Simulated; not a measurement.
# LaHg (Pm-3m): Grüneisen parameters

Wanted: mode Grüneisen parameters of LaHg (Pm-3m).

Calculated with an electronic-structure code; DFT PBEsol, scalar-relativistic, plane waves, PAW; PAW set soft_1.

## (1) The structure

Symmetry: Pm-3m, No. 221, cubic system. The conventional cell has a = 3.836 Å, b = 3.836 Å, c = 3.836 Å, α = 90.00°, β = 90.00°, γ = 90.00°. La has 8 Hg at 3.32 Å nearest. Nearest to Hg lie 8 La at 3.32 Å. Farther neighbours are not listed.

Structure file:

```cif
data_structure
_symmetry_space_group_name_H-M 'Pm-3m'
_symmetry_Int_Tables_number 221
_cell_length_a 3.8364
_cell_length_b 3.8364
_cell_length_c 3.8364
_cell_angle_alpha 90.000
_cell_angle_beta 90.000
_cell_angle_gamma 90.000
_cell_volume 56.46
loop_
_atom_site_label
_atom_site_type_symbol
_atom_site_symmetry_multiplicity
_atom_site_Wyckoff_symbol
_atom_site_fract_x
_atom_site_fract_y
_atom_site_fract_z
_atom_site_occupancy
La1 La 1 b 0.50000 0.50000 0.50000 1
Hg1 Hg 1 a 0.00000 0.00000 0.00000 1
```

## (2) Phonons on a q mesh

The cell comes from relaxations at this level that are not shown. Stability and thermal properties need the whole zone. Linear response on a 4×4×4 q mesh gives force constants as far as a supercell of that size would.

input.yaml

```yaml
crystal:
  lattice:
    - [3.836386976, 0.0, 0.0]
    - [0.0, 3.836386976, 0.0]
    - [0.0, 0.0, 3.836386976]
  atoms:
    - { symbol: La, position: [0.5, 0.5, 0.5] }
    - { symbol: Hg, position: [0.0, 0.0, 0.0] }
kpoints:
  mp_grid: { grid: [12, 12, 12] }
hamiltonian:
  xc: pbesol
  pseudopotentials: { kind: paw, paw: { folder: soft_1 }, xc_functional: pbe }
scf:
  occupations: { method: methfessel_paxton, width: 0.2 }
output:
  eigenvalues: true
phonons:
  method: dfpt
  qmesh: [4, 4, 4]
  temperatures: { t_max: 1000, t_step: 50 }
  qpath:
    path:
      - [[0.0, 0.0, 0.0], [0.0, 0.5, 0.0], [0.5, 0.5, 0.0], [0.0, 0.0, 0.0], [0.5, 0.5, 0.5], [0.0, 0.5, 0.0]]
      - [[0.5, 0.5, 0.5], [0.5, 0.5, 0.0]]
    npoints: 10
```

On the command line:

```bash
dft run input.yaml --threads 4 --pin off --max-ram 10240MiB --backend cpu --events-out ev --progress --plain --runs-dir out
```

Numbers of over 12 decimals in the logs are rounded to 6 here.

Log:

```text
Engine: dft, x86_64-unknown-linux-gnu
Pseudopotentials: kind: paw
Pseudopotential: La, paw, valence charge 11, recommended cutoff 420 eV (normal), soft_1/La.paw
Pseudopotential: Hg, paw, valence charge 20, recommended cutoff 420 eV (normal), soft_1/Hg.paw
Functional definition: PBEsol
  exchange = pbesol_x
  correlation = pbesol_c
Crystal: 2 atoms, lattice volume = 56.463 Å³
Basis set: ecut = 420 eV, 1141 PW (Γ), exchange–correlation on 54×54×54 points (8 copies of the dense FFT grid, shifted against one another)
Bands: 20, of which v1, the nominal top of the filled ones, is band 16 counted from 1 (15 counted from 0)
Symmetry: 48 space group operations
k-points: 84 of 1728
Non-local potential: La, projectors of the file, l = 0: 3, l = 1: 2, l = 2: 2, l = 3: 3
Non-local potential: Hg, projectors of the file, l = 0: 3, l = 1: 2, l = 2: 2, l = 3: 1
PAW form: soft (Blöchl's): semilocal exchange-correlation on the pseudo side does not see the compensation charge
PAW frozen core: La, regenerated for the run's functional, and the local potential with it (the file was generated under x = pbe(κ = 0.804, μ = 0.219515), c = pbe(β = 0.066725))
PAW frozen core: Hg, regenerated for the run's functional, and the local potential with it (the file was generated under x = pbe(κ = 0.804, μ = 0.219515), c = pbe(β = 0.066725))
PAW one-centre angular grid: La, 590 points (default); XC on 64 Gauss nodes
PAW one-centre angular grid: Hg, 590 points (default); XC on 64 Gauss nodes
Initial density: superposition of atomic densities (chi_scale 0.1, normalization cell, long waves kept (reshape's long-wave potential 0.00 eV rms))
Initial wavefunctions: pseudopotential atomic-orbital guess
Functional: x = pbesol(κ = 0.804, μ = 0.123457), c = pbesol(β = 0.046)
SCF iter   1: F=—  HF=-19835.868293 eV  |F-HF|=—  |Δ(HF+E_count)|=         —  Δρ=1.19e-1  dr2=1.61e1  ethr=3.10e-3  ⟨swp⟩=6.0  Hψ=23181  notcnv=0  defer=29
automatic band count: the SCF goes on with 24 bands, as 20 were too few: the levels above may hold too much charge
automatic band count: the SCF goes on with 32 bands, as 24 were too few: they end inside the smearing window of the response
preconditioner: auto → Kerker (q_TF=auto, 2.469 Å⁻¹)  [metal: Δε(μ)=0.004 eV  Ē_g=11.211 eV  σ=0.200 eV  W_gap=0.01  n_scr=18 (ndim 8)  ℏωp=22.6 eV  f_vac=0.000  D(μ)=3.97/eV (n_scr^D=32)]
SCF iter   2: F=—  HF=-19833.920518 eV  |F-HF|=—  |Δ(HF+E_count)|=    1.95e0  S|Δr|=    0.00e0  Δρ=6.65e-2  dr2=5.85e0  ethr=3.10e-3  ⟨swp⟩=2.0  Hψ=5035  notcnv=0  defer=320
SCF iter   3: F=—  HF=-19832.833740 eV  |F-HF|=—  |Δ(HF+E_count)|=    1.09e0  S|Δr|=    0.00e0  Δρ=3.38e-2  dr2=1.21e0  ethr=3.10e-3  ⟨swp⟩=2.3  Hψ=4972  notcnv=0  defer=324
SCF iter   4: F=—  HF=-19832.577719 eV  |F-HF|=—  |Δ(HF+E_count)|=   2.56e-1  S|Δr|=    0.00e0  Δρ=1.38e-2  dr2=1.18e-1  ethr=3.10e-3  ⟨swp⟩=2.3  Hψ=4179  notcnv=0  defer=329
SCF iter   5: F=—  HF=-19832.537606 eV  |F-HF|=—  |Δ(HF+E_count)|=   4.01e-2  S|Δr|=    0.00e0  Δρ=3.32e-3  dr2=7.82e-3  ethr=3.79e-4  ⟨swp⟩=2.0  Hψ=4271  notcnv=0  defer=386
SCF iter   6: F=—  HF=-19832.534658 eV  |F-HF|=—  |Δ(HF+E_count)|=   2.95e-3  S|Δr|=    0.00e0  Δρ=5.70e-4  dr2=2.37e-4  ethr=2.52e-5  ⟨swp⟩=2.0  Hψ=4008  notcnv=0  defer=386
SCF iter   7: F=—  HF=-19832.534615 eV  |F-HF|=—  |Δ(HF+E_count)|=   4.24e-5  S|Δr|=    0.00e0  Δρ=1.04e-4  dr2=7.28e-6  ethr=7.66e-7  ⟨swp⟩=2.0  Hψ=3068  notcnv=0  defer=386
SCF iter   8: F=—  HF=-19832.534599 eV  |F-HF|=—  |Δ(HF+E_count)|=   1.58e-5  S|Δr|=    0.00e0  Δρ=2.08e-5  dr2=2.69e-7  ethr=2.35e-8  ⟨swp⟩=2.0  Hψ=3351  notcnv=0  defer=386
SCF iter   9: F=—  HF=-19832.534601 eV  |F-HF|=—  |Δ(HF+E_count)|=   2.14e-6  S|Δr|=    0.00e0  Δρ=3.03e-6  dr2=4.10e-9  ethr=8.68e-10  ⟨swp⟩=2.0  Hψ=3344  notcnv=0  defer=387
SCF iter  10: F=—  HF=-19832.534601 eV  |F-HF|=—  |Δ(HF+E_count)|=  2.91e-10  S|Δr|=    0.00e0  Δρ=5.09e-7  dr2=1.29e-10  ethr=1.32e-11  ⟨swp⟩=2.0  Hψ=3409  notcnv=0  defer=387
SCF iter  11: F=—  HF=-19832.534601 eV  |F-HF|=—  |Δ(HF+E_count)|=  1.09e-11  S|Δr|=    0.00e0  Δρ=1.48e-7  dr2=1.35e-11  ethr=1.00e-12  ⟨swp⟩=13.1  Hψ=13807  notcnv=0
SCF iter  12: F=-19832.534601 eV  HF=-19832.534601 eV  |F-HF|=7.28e-12  |Δ(HF+E_count)|=  1.82e-11  S|Δr|=    0.00e0  Δρ=2.70e-8  dr2=3.55e-13  ethr=1.00e-12  ⟨swp⟩=5.0  Hψ=8019  notcnv=0
SCF 1 converged in 12 iterations: F = -19832.534601 eV  dr2 = 3.55e-13
  greatest PAW one-centre occupation: 1.000 electrons in one spin orbital (limit 2), on the Hg atom at site 1 (counted from 0), in its partial waves of l = 0
phonons: the bands overlap, so this run is a metal and interpolates without the dipole-dipole term. If the crystal is really an insulator or semiconductor, its LO-TO splitting is missing
NSCF: frozen V_eff on 84 k-points
NSCF: frozen V_eff on 196 k-points
DFPT response loops at q = (0, 0, 0) (fractional): preconditioner auto → Kerker (q_TF=auto, 2.469 Å⁻¹) (partly filled bands, converged f_vac=0.000); β = 1.00, the filter's whole step (`scf.mixing.beta` (0.50) is not read by the response loops under this deck's `scf.mixing.preconditioner`; to damp them name `kerker` or `kerker_dos`, under which they read `scf.mixing.beta`, and type it under 1.00, their step now; both keys bind the ground state too); Broyden in place of MSR1
NSCF: frozen V_eff on 1176 k-points
DFPT response loops at q = (0, 0, 0.25) (fractional): mixed as the last ones told, above
NSCF: frozen V_eff on 686 k-points
DFPT response loops at q = (0, 0, -0.5) (fractional): mixed as the last ones told, above
NSCF: frozen V_eff on 2016 k-points
DFPT response loops at q = (0, 0.25, 0.25) (fractional): mixed as the last ones told, above
NSCF: frozen V_eff on 1176 k-points
DFPT response loops at q = (0, 0.25, -0.5) (fractional): mixed as the last ones told, above
NSCF: frozen V_eff on 686 k-points
DFPT response loops at q = (0, -0.5, -0.5) (fractional): mixed as the last ones told, above
NSCF: frozen V_eff on 1872 k-points
DFPT response loops at q = (0.25, 0.25, 0.25) (fractional): mixed as the last ones told, above
NSCF: frozen V_eff on 2016 k-points
DFPT response loops at q = (0.25, 0.25, -0.5) (fractional): mixed as the last ones told, above
NSCF: frozen V_eff on 1176 k-points
DFPT response loops at q = (0.25, -0.5, -0.5) (fractional): mixed as the last ones told, above
NSCF: frozen V_eff on 392 k-points
DFPT response loops at q = (-0.5, -0.5, -0.5) (fractional): mixed as the last ones told, above
SCF converged after 12 iterations
Stability not checked: this state was not tested for a lower state beside it, because cold or Methfessel-Paxton smearing, or corrected tetrahedra, fill the levels in a way that the test cannot read (fill_not_monotonic; see scf.lower_state_search)
Free energy (F): -19832.534601 eV
Harris-Foulkes:  -19832.534601 eV  (|F-HF|=7.28e-12)
Internal energy: -19832.528291 eV  (E = F + TS)
E sigma→0 (E₀):  -19832.533024 eV
Entropy (-TS):   -0.006310 eV (-3.155 meV/atom)
Fermi energy:    13.762991 eV
--- Per-component energies (eV) ---
  E_band       = -438.882371
  E_kinetic    = 761.579628
  E_local      = -3230.105143  (includes V_loc(G=0)·N_el)
  E_nonlocal   = 173.618170
  E_hartree    = 1390.991364
  E_xc         = -351.809661
  E_vxc        = -395.095292  (∫ρ·V_xc dr)
  E_paw        = -15140.869894  (= ΣΔE_a)
  E_vpaw       = -530.862915  (= ΣTr[D̂ρ^β])
  E_aug_tail   = 0.000432  (compensation charges beyond the density's cutoff)
  E_ewald      = -3436.430934
  E_core_change = 0.497746  (= ΣΔE_core)
  E_smearing   = -0.006310  (= −TS)
  E_closure    = 0.000000  (closes the sum)
  Σ components = -19832.534601   (vs F -19832.534601, Δ=0.00e0)
--- Band table (eV; the first three rows and the last of 84) ---
  k-point 0: bands = [... 12 lower, 6.5821, 6.6536, 13.7042, 13.7042, 15.2186, 15.2186, 15.2186, 15.3256, ... 12 higher]
  k-point 1: bands = [... 12 lower, 6.5847, 6.7654, 13.6945, 13.7403, 15.1538, 15.2092, 15.2092, 15.3208, ... 12 higher]
  k-point 2: bands = [... 12 lower, 6.5917, 7.0866, 13.6676, 13.7099, 15.0056, 15.1707, 15.1707, 15.3077, ... 12 higher]
  k-point 83: bands = [... 12 lower, 6.9392, 10.9572, 11.5490, 11.5490, 11.5490, 15.3600, 15.3600, 15.3600, ... 12 higher]
--- Phonons (Γ-DFPT): 2 representative perturbations + reference (Σ response iterations 6) ---
  ASR residual: 4.692e-5 → 0.000e0 eV/Å²; symmetrization residual: 2.475e-5 eV/Å²
  ASR residual per site (eV/Å²): 2.90e-5 4.69e-5
  Γ frequencies (cm⁻¹): 0.00 0.00 0.00 80.63 80.63 80.63
--- Phonons (arbitrary-q DFPT): 10 irreducible q on the 4×4×4 mesh ---
  q = [0.0000, 0.0000, 0.0000] (star 1, of the zone-centre solve; hermiticity 2.52e-5, symmetrization 3.49e-11): -0.00 0.00 0.00 80.63 80.63 80.63
  q = [0.0000, 0.0000, 0.2500] (star 6, 4 solved perturbations in 1848 linear systems a pass and spin channel, the states on 588 of 1728 k-point pairs; hermiticity 1.75e-5, symmetrization 6.34e-12): 33.17 33.17 47.77 77.53 77.53 85.74
  q = [0.0000, 0.0000, -0.5000] (star 3, 4 solved perturbations in 1078 linear systems a pass and spin channel, the states on 343 of 1728 k-point pairs; hermiticity 1.32e-13, symmetrization 4.57e-12): 53.75 53.75 64.54 71.79 71.79 89.78
  q = [0.0000, 0.2500, 0.2500] (star 12, 4 solved perturbations in 3108 linear systems a pass and spin channel, the states on 1008 of 1728 k-point pairs; hermiticity 1.64e-5, symmetrization 4.25e-13): 14.88 40.91 56.24 71.69 85.67 88.97
  q = [0.0000, 0.2500, -0.5000] (star 12, 6 solved perturbations on 588 of 1728 k-point pairs; hermiticity 1.71e-5, symmetrization 1.69e-13): 29.42 37.25 54.49 63.43 94.24 100.02
  q = [0.0000, -0.5000, -0.5000] (star 3, 4 solved perturbations in 1078 linear systems a pass and spin channel, the states on 343 of 1728 k-point pairs; hermiticity 2.02e-5, symmetrization 9.59e-13): -25.08 -25.08 51.56 57.60 103.54 103.54
  q = [0.2500, 0.2500, 0.2500] (star 8, 2 solved perturbations on 936 of 1728 k-point pairs; hermiticity 1.05e-5, symmetrization 6.71e-12): 38.88 38.88 43.53 88.24 88.24 88.35
  q = [0.2500, 0.2500, -0.5000] (star 12, 4 solved perturbations in 3108 linear systems a pass and spin channel, the states on 1008 of 1728 k-point pairs; hermiticity 1.25e-5, symmetrization 1.55e-12): 19.25 40.89 53.61 85.56 90.79 101.98
  q = [0.2500, -0.5000, -0.5000] (star 6, 4 solved perturbations in 1848 linear systems a pass and spin channel, the states on 588 of 1728 k-point pairs; hermiticity 1.47e-5, symmetrization 1.68e-13): 34.71 34.71 56.81 75.41 106.73 106.73
  q = [-0.5000, -0.5000, -0.5000] (star 1, 2 solved perturbations on 196 of 1728 k-point pairs; hermiticity 2.02e-13, symmetrization 1.18e-11): 57.02 57.02 57.02 107.75 107.75 107.75
  sum rule: each row above includes the acoustic sum rule's correction from the zone centre's row sums; it moved no ω² by more than (0.25 cm⁻¹)²
  mesh force constants: q→R imaginary residual 3.57e-18; ASR residual 4.692e-5 → 0.000e0 eV/Å²; symmetrization residual 8.882e-16 eV/Å²
  interpolated dispersion: 62 rows × 6 modes
  density of states and harmonic sums: on the 16×16×16 q-mesh, interpolated from the force constants of a 4×4×4 supercell (no non-analytic term)
  largest difference from the sums on the solved wave vectors: F 2.10e-2 eV, S 2.48e-5 and C_V 4.06e-6 eV/K
  zero-point energy: 0.023368 eV/cell   skipped modes (ω ≤ 0): 26, of them read as no rigid motion or as one in doubt: 23 (9.521e-2 modes/cell left out, lowest -25.08 cm⁻¹)   left out of the sums: 1.60e-2 of the cell's modes: C_V's classical limit lies that fraction below 3 k_B per atom; for a crystal, a wire or a layer, F and S can be off by more, and a phonons.interpolated_qmesh denser along its periods is the remedy for the sampling
```

Wall time 5.7 min (4 threads of AMD EPYC 9R14 (Zen 4), shared host); peak memory 3.6 GiB.

This step gave:

```yaml
volume_per_atom: 28.23 Å³
gap_on_the_k_mesh: 0 eV
sum_rule_residual_before_enforcement: 4.69e-5 eV/Å²
lowest_frequency_on_the_path: -25.08 cm⁻¹
point_group: m-3m
highest_frequency_on_the_path_or_at_a_solved_wavevector: 107.8 cm⁻¹
highest_optical_mode_at_the_zone_centre_no_lo_to_term: 80.63 cm⁻¹
lowest_optical_zone_centre_mode: 80.63 cm⁻¹
lowest_mode_on_the_q_mesh_acoustic_modes_at_gamma_apart: -25.08 cm⁻¹
```

Frequencies (cm⁻¹) solved at each irreducible wavevector; negative means imaginary. Frequencies by wavevector, by row:

| q in reciprocal lattice units | star | mode 1 | mode 2 | mode 3 | mode 4 | mode 5 | mode 6 |
| --- | --- | --- | --- | --- | --- | --- | --- |
| 0 0 0 | 1 | 0 | 0 | 0 | 80.6 | 80.6 | 80.6 |
| 0 0 0.25 | 6 | 33.2 | 33.2 | 47.8 | 77.5 | 77.5 | 85.7 |
| 0 0 -0.5 | 3 | 53.8 | 53.8 | 64.5 | 71.8 | 71.8 | 89.8 |
| 0 0.25 0.25 | 12 | 14.9 | 40.9 | 56.2 | 71.7 | 85.7 | 89 |
| 0 0.25 -0.5 | 12 | 29.4 | 37.2 | 54.5 | 63.4 | 94.2 | 100 |
| 0 -0.5 -0.5 | 3 | -25.1 | -25.1 | 51.6 | 57.6 | 103.5 | 103.5 |
| 0.25 0.25 0.25 | 8 | 38.9 | 38.9 | 43.5 | 88.2 | 88.2 | 88.3 |
| 0.25 0.25 -0.5 | 12 | 19.2 | 40.9 | 53.6 | 85.6 | 90.8 | 102 |
| 0.25 -0.5 -0.5 | 6 | 34.7 | 34.7 | 56.8 | 75.4 | 106.7 | 106.7 |
| -0.5 -0.5 -0.5 | 1 | 57 | 57 | 57 | 107.8 | 107.8 | 107.8 |

Symmetry leaves 10 wavevectors to solve. The lowest mode among them, the acoustic zeros apart, lies at q = (0, -0.5, -0.5) and is imaginary, 25.1i cm⁻¹, so the energy falls along it.

## (3) Relaxing at another volume, volume ratio 0.97

The volume is scaled by 0.97 and held; symmetry leaves nothing to relax, so this is a single point. The modes can then be followed against volume.

input.yaml, the sections that differ from step 2:

```yaml
crystal:
  lattice:
    - [3.7976329428, 0.0, 0.0]
    - [0.0, 3.7976329428, 0.0]
    - [0.0, 0.0, 3.7976329428]
  atoms:
    - { symbol: La, position: [0.5, 0.5, 0.5] }
    - { symbol: Hg, position: [0.0, 0.0, 0.0] }
output:
  forces: true
  stress: true
  eigenvalues: true
# kpoints, hamiltonian, scf: as in step 2
# phonons: removed
```

Log:

```text
[...]
Crystal: 2 atoms, lattice volume = 54.770 Å³
Basis set: ecut = 420 eV, 1045 PW (Γ), exchange–correlation on 54×54×54 points (8 copies of the dense FFT grid, shifted against one another)
Bands: 20, of which v1, the nominal top of the filled ones, is band 16 counted from 1 (15 counted from 0)
Symmetry: 48 space group operations
[...]
k-points: 84 of 1728
[...]
k-point 0: bands = [... 12 lower, 7.0157, 7.0484, 14.2082, 14.2082, 15.7967, 15.7967, 15.7967, 15.9063, ... 4 higher]
  k-point 1: bands = [... 12 lower, 7.0185, 7.1659, 14.1961, 14.2491, 15.7282, 15.7855, 15.7855, 15.9016, ... 4 higher]
  k-point 2: bands = [... 12 lower, 7.0259, 7.5021, 14.1624, 14.2327, 15.5694, 15.7394, 15.7394, 15.8885, ... 4 higher]
  k-point 83: bands = [... 12 lower, 7.3956, 11.4629, 11.9545, 11.9545, 11.9545, 15.9496, 15.9496, 15.9496, ... 4 higher]
[key lines of the parts left out:]
SCF converged after 9 iterations
Free energy (F): -19832.525000 eV
Fermi energy:    14.268319 eV
P = ⅓ Tr σ = 1.8764 GPa (18.764 kbar)
```

It took 1.3 s on 4 threads; peak memory 0.49 GiB.

Numbers from this step:

```yaml
pressure: 1.876 GPa
volume_per_atom: 27.38 Å³
```

The run ends at a pressure of 1.88 GPa.

## (4) Phonons at the other volume, volume ratio 0.97

The phonons are repeated at this volume on the same k and q meshes.

Changes to input.yaml since step 3:

```diff
@@ -16,4 +16,11 @@
 output:
-  forces: true
-  stress: true
   eigenvalues: true
+phonons:
+  method: dfpt
+  qmesh: [4, 4, 4]
+  temperatures: { t_max: 1000, t_step: 50 }
+  qpath:
+    path:
+      - [[0.0, 0.0, 0.0], [0.0, 0.5, 0.0], [0.5, 0.5, 0.0], [0.0, 0.0, 0.0], [0.5, 0.5, 0.5], [0.0, 0.5, 0.0]]
+      - [[0.5, 0.5, 0.5], [0.5, 0.5, 0.0]]
+    npoints: 10
```

Log:

```text
[...]
Crystal: 2 atoms, lattice volume = 54.770 Å³
Basis set: ecut = 420 eV, 1045 PW (Γ), exchange–correlation on 54×54×54 points (8 copies of the dense FFT grid, shifted against one another)
Bands: 20, of which v1, the nominal top of the filled ones, is band 16 counted from 1 (15 counted from 0)
Symmetry: 48 space group operations
k-points: 84 of 1728
[...]
SCF iter   1: F=—  HF=-19835.918618 eV  |F-HF|=—  |Δ(HF+E_count)|=         —  Δρ=1.21e-1  dr2=1.63e1  ethr=3.10e-3  ⟨swp⟩=6.0  Hψ=23059  notcnv=0  defer=30
[...]
SCF iter  11: F=-19832.525000 eV  HF=-19832.525000 eV  |F-HF|=0.00e0  |Δ(HF+E_count)|=  7.28e-12  S|Δr|=    0.00e0  Δρ=9.03e-8  dr2=4.13e-12  ethr=1.00e-12  ⟨swp⟩=13.0  Hψ=14442  notcnv=0
SCF 1 converged in 11 iterations: F = -19832.525000 eV  dr2 = 4.13e-12
[...]
NSCF: frozen V_eff on 84 k-points
[...]
SCF converged after 11 iterations
[...]
Free energy (F): -19832.525000 eV
[...]
Internal energy: -19832.520286 eV  (E = F + TS)
E sigma→0 (E₀):  -19832.523821 eV
Entropy (-TS):   -0.004714 eV (-2.357 meV/atom)
Fermi energy:    14.268321 eV
[...]
--- Band table (eV; the first three rows and the last of 84) ---
  k-point 0: bands = [... 12 lower, 7.0157, 7.0484, 14.2082, 14.2082, 15.7967, 15.7967, 15.7967, 15.9063, ... 12 higher]
  k-point 1: bands = [... 12 lower, 7.0184, 7.1659, 14.1961, 14.2491, 15.7282, 15.7855, 15.7855, 15.9016, ... 12 higher]
  k-point 2: bands = [... 12 lower, 7.0259, 7.5021, 14.1624, 14.2327, 15.5694, 15.7394, 15.7394, 15.8885, ... 12 higher]
  k-point 83: bands = [... 12 lower, 7.3955, 11.4629, 11.9545, 11.9545, 11.9545, 15.9496, 15.9496, 15.9496, ... 12 higher]
[...]
ASR residual: 1.140e-5 → 0.000e0 eV/Å²; symmetrization residual: 2.674e-5 eV/Å²
  ASR residual per site (eV/Å²): 1.14e-5 7.38e-6
  Γ frequencies (cm⁻¹): 0.00 0.00 0.00 87.59 87.59 87.59
--- Phonons (arbitrary-q DFPT): 10 irreducible q on the 4×4×4 mesh ---
[...]
interpolated dispersion: 62 rows × 6 modes
[...]
```

Elapsed: 5.5 min, on 4 threads; peak memory 3.5 GiB; 21 min of CPU time.

This step gave:

| Property | Result |
| --- | --- |
| sum-rule residual before enforcement | 1.14e-5 eV/Å² |
| lowest frequency on the path | -31.68 cm⁻¹ |
| highest frequency on the path or at a solved wavevector | 113.6 cm⁻¹ |
| highest optical mode at the zone centre (no LO-TO term) | 87.59 cm⁻¹ |
| lowest optical zone-centre mode | 87.59 cm⁻¹ |
| lowest mode on the q mesh (acoustic modes at Γ apart) | -31.68 cm⁻¹ |

Frequencies (cm⁻¹) solved at each irreducible wavevector; negative means imaginary. Frequencies by wavevector, by row:

| q in reciprocal lattice units | star | mode 1 | mode 2 | mode 3 | mode 4 | mode 5 | mode 6 |
| --- | --- | --- | --- | --- | --- | --- | --- |
| 0 0 0 | 1 | 0 | 0 | 0 | 87.6 | 87.6 | 87.6 |
| 0 0 0.25 | 6 | 35.3 | 35.3 | 50.5 | 83.9 | 83.9 | 92.2 |
| 0 0 -0.5 | 3 | 58.2 | 58.2 | 69.1 | 76.5 | 76.5 | 95.6 |
| 0 0.25 0.25 | 12 | 11 | 44 | 60.5 | 77.7 | 91.1 | 96.7 |
| 0 0.25 -0.5 | 12 | 29.2 | 38.1 | 58.7 | 68.4 | 101.4 | 106.9 |
| 0 -0.5 -0.5 | 3 | -31.7 | -31.7 | 55.6 | 63.1 | 110.6 | 110.6 |
| 0.25 0.25 0.25 | 8 | 40.6 | 40.6 | 45.6 | 95.1 | 95.2 | 95.2 |
| 0.25 0.25 -0.5 | 12 | 18.1 | 42 | 58.4 | 90.5 | 98.2 | 108.9 |
| 0.25 -0.5 -0.5 | 6 | 34.9 | 34.9 | 61.5 | 80.2 | 113.3 | 113.3 |
| -0.5 -0.5 -0.5 | 1 | 61.9 | 61.9 | 61.9 | 112.9 | 112.9 | 112.9 |

The highest optical mode at the zone centre (no LO-TO term) is 87.6 cm⁻¹, +7.0 cm⁻¹ against the base run.

[end of part 1 of 2]

[Logs are printed without paths, hosts, clocks, repeated set-up lines and the standing remarks that a program may print on its own settings, such as how far it seeks lower states.]

[Hosts, paths, dates, database ids (printed as entryN), source tags and the programs' standing remarks are cut or masked in the printed files.]
